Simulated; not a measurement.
# GaP (F-43m) under uniaxial strain along [110], part 2 of 2

Wanted: the shifts of the zone-centre modes of GaP (F-43m) with strain.

DFT PBE, scalar-relativistic, plane waves, PAW; PAW set soft_1.

So far, gap on the k-mesh (eV): step 2 (relaxation) 1.58; step 3 (tight relaxation) 1.58; step 4 (modes at rest) 1.58; step 5 (relaxation of a member: uniaxial strain of +4 % along [110]) 1.18.

### 7. A member of the series: uniaxial strain of -4 % along [110] (continued)

Relaxation path:

```csv
step,energy less that of the first step (eV),largest force component (eV/Å),pressure (GPa),volume (Å³)
1,0.0000,0.0874,2.32,40.59
2,-0.0006,0.0364,2.01,40.73
3,-0.0006,0.0007,1.92,40.76
4*,-0.0007,0.0008,1.92,40.76
```

Relaxation steps marked * repeat the geometry before them on a plane-wave basis chosen anew for their cell, so energy and pressure can jump there.

The run keeps the 4 symmetry operations that it works with, so distortions that break them were not tested.

| conventional cell, symmetrised | before | after | change |
| --- | --- | --- | --- |
| a (Å) | 3.738 | 3.738 | -0.0 % |
| b (Å) | 3.897 | 3.898 | +0.0 % |
| c (Å) | 5.574 | 5.596 | +0.4 % |
| volume (Å³/atom) | 20.30 | 20.38 | +0.4 % |

The relaxed structure:

```cif
data_structure
_symmetry_space_group_name_H-M 'P 1'
_symmetry_Int_Tables_number 1
_cell_length_a 3.8883
_cell_length_b 3.8883
_cell_length_c 3.7379
_cell_angle_alpha 61.271
_cell_angle_beta 61.271
_cell_angle_gamma 60.161
_cell_volume 40.76
loop_
_atom_site_label
_atom_site_type_symbol
_atom_site_fract_x
_atom_site_fract_y
_atom_site_fract_z
_atom_site_occupancy
P1 P 0.74717 0.74717 0.75283 1
Ga2 Ga 0.00283 0.00283 0.99717 1
```

Numbers from this step:

- pressure: 1.921 GPa
- gap on the k-mesh: 1.189 eV
- volume per atom: 20.38 Å³

The largest force component left is 0.78 meV/Å.

### 8. Zone-centre modes of the member: uniaxial strain of -4 % along [110]

The zone-centre modes follow for uniaxial strain of -4 % along [110].

input.yaml

```yaml
crystal:
  lattice:
    - [-0.0564842417, 2.6996137797, 2.7977779238]
    - [2.6996137797, -0.0564842417, 2.7977779238]
    - [2.643129538, 2.643129538, 0.0]
  atoms:
    - { symbol: P, position: [0.7471697674, 0.7471697674, 0.7528302326] }
    - { symbol: Ga, position: [0.0028302326, 0.0028302326, -0.0028302326] }
kpoints:
  mp_grid: { grid: [12, 12, 12] }
hamiltonian:
  xc: pbe
  pseudopotentials: { kind: paw, paw: { folder: soft_1 } }
scf:
  occupations: { method: fixed }
output:
  eigenvalues: true
phonons:
  method: dfpt
```

Launch:

```
$ dft run input.yaml --threads 4 --pin off --max-ram 10240MiB --backend cpu --events-out ev --progress --plain --runs-dir out
```

Elapsed: 30 s, on 4 threads of Arm Neoverse V1, shared host; peak memory 0.96 GiB; 1.9 min of CPU time.

This step gave:

```
sum-rule residual before enforcement                    : 2.48e-4 eV/Å²
highest optical mode at the zone centre (no LO-TO term) : 358.3 cm⁻¹
lowest optical zone-centre mode                         : 346.9 cm⁻¹
```

Without the LO-TO term. Patterns of degenerate modes are one choice out of their space. The modes at Γ (shares of kinetic energy by element, %):

| mode | frequency (cm⁻¹) | symmetry | P % | Ga % |
| --- | --- | --- | --- | --- |
| 1 | 0.0 | acoustic | 31 | 69 |
| 2 | 0.0 | acoustic | 31 | 69 |
| 3 | 0.0 | acoustic | 31 | 69 |
| 4 | 346.9 | B2 | 69 | 31 |
| 5 | 355.3 | A1 | 69 | 31 |
| 6 | 358.3 | B1 | 69 | 31 |

Without the LO-TO term the lowest optical mode is real, 347 cm⁻¹, and the highest lies at 358.3 cm⁻¹.

### 9. All members side by side

The members are set side by side, also those not shown above.

Stress is positive in compression; energies are extrapolated to zero smearing, and E0 is that at rest; the edges not held and the atoms are relaxed in each cell. State of the crystal along the series:

| strain (%) | stress along the axis (GPa) | free strain along [-110] (%) | free strain along [001] (%) | E - E0 (meV/atom) | gap on mesh (eV) |
| --- | --- | --- | --- | --- | --- |
| -4 | 5.771 | 0.1031 | 1.617 | 14.76 | 1.189 |
| -3 | 4.232 | 0.07473 | 1.22 | 8.155 | 1.297 |
| -2 | 2.755 | 0.04884 | 0.8197 | 3.562 | 1.399 |
| -1 | 1.349 | 0.02201 | 0.4137 | 0.8761 | 1.494 |
| 0 | 0.006546 | 0 | 0 | 0 | 1.578 |
| 1 | -1.281 | -0.01316 | -0.4066 | 0.8344 | 1.482 |
| 2 | -2.497 | -0.02667 | -0.8275 | 3.283 | 1.381 |
| 3 | -3.653 | -0.03667 | -1.249 | 7.253 | 1.279 |
| 4 | -4.747 | -0.04327 | -1.674 | 12.65 | 1.179 |

Without the LO-TO term; optical modes are counted from below at rest and tracked from member to member by their patterns, and modes that stay within 0.3 cm⁻¹ of each other stand once; labels, where given, are those at rest; the edges not held and the atoms are relaxed in each cell. Optical modes along the series:

| strain (%) | optical mode 1 T2, moving along [110] (cm⁻¹) | optical mode 2 T2, moving along [001] (cm⁻¹) | optical mode 3 T2, moving along [-110] (cm⁻¹) |
| --- | --- | --- | --- |
| -4 | 358.3 | 355.3 | 346.9 |
| -3 | 355.6 | 352.5 | 346.1 |
| -2 | 352.3 | 349.8 | 345.5 |
| -1 | 348.7 | 347.2 | 345 |
| 0 | 344.6 | 344.6 | 344.6 |
| 1 | 340 | 342.1 | 344.3 |
| 2 | 335 | 339.6 | 344.1 |
| 3 | 329.6 | 337.3 | 344.1 |
| 4 | 323.8 | 335 | 344.2 |

Value and slope at zero strain of a cubic (a lower polynomial where under five rows exist) through the rows within 2 % of rest. Slopes at rest:

```
                                  mode  frequency (cm⁻¹)  shift per percent of strain (cm⁻¹)  shift per GPa of compressive stress (cm⁻¹)
 optical mode 1 T2, moving along [110]             344.6                               -4.38                                        3.33
 optical mode 2 T2, moving along [001]             344.6                               -2.55                                        1.94
optical mode 3 T2, moving along [-110]             344.6                               -0.33                                        0.25
```

### 10. Results

- members: 9
- highest optical mode at the zone centre (no LO-TO term), at rest: 344.6 cm⁻¹
- Young’s modulus along [110]: 132 GPa
- optical mode 1 T2, moving along [110], shift per percent: -4.38 cm⁻¹
- optical mode 2 T2, moving along [001], shift per percent: -2.55 cm⁻¹
- optical mode 3 T2, moving along [-110], shift per percent: -0.33 cm⁻¹

The stress changes by 1.32 GPa for each percent, a Young’s modulus of 132 GPa along [110]. For each percent the free edges respond with -0.02 % along [-110] and -0.41 % along [001]. The strain lowers the symmetry: the level at 344.6 cm⁻¹ splits, into 358.3, 355.3 and 346.9 cm⁻¹ at -4 %. The fastest shift in the table of slopes is -4.4 cm⁻¹ for each percent (optical mode 1 T2, moving along [110]), or 3.3 cm⁻¹ for each GPa of compressive stress. For small strain, the measured shift of a line that Raman or infrared light can see, divided by its slope, estimates the stress, if the state of stress is of this kind. For infrared-active modes these slopes hold for the transverse lines; longitudinal ones carry the field and shift otherwise. With the field response the log warns that the k mesh is coarse for the force constants too, so the frequencies are to be taken as unconverged. These are harmonic frequencies at zero temperature: anharmonic shifts, linewidths and thermal expansion are left out. Only the zone centre was solved, so an instability at another wavevector cannot show here.

[Logs are printed without paths, hosts, clocks, repeated set-up lines and the standing remarks that a program may print on its own settings, such as how far it seeks lower states.]

[Hosts, paths, dates, database ids (printed as entryN), source tags and the programs' standing remarks are cut or masked in the printed files.]
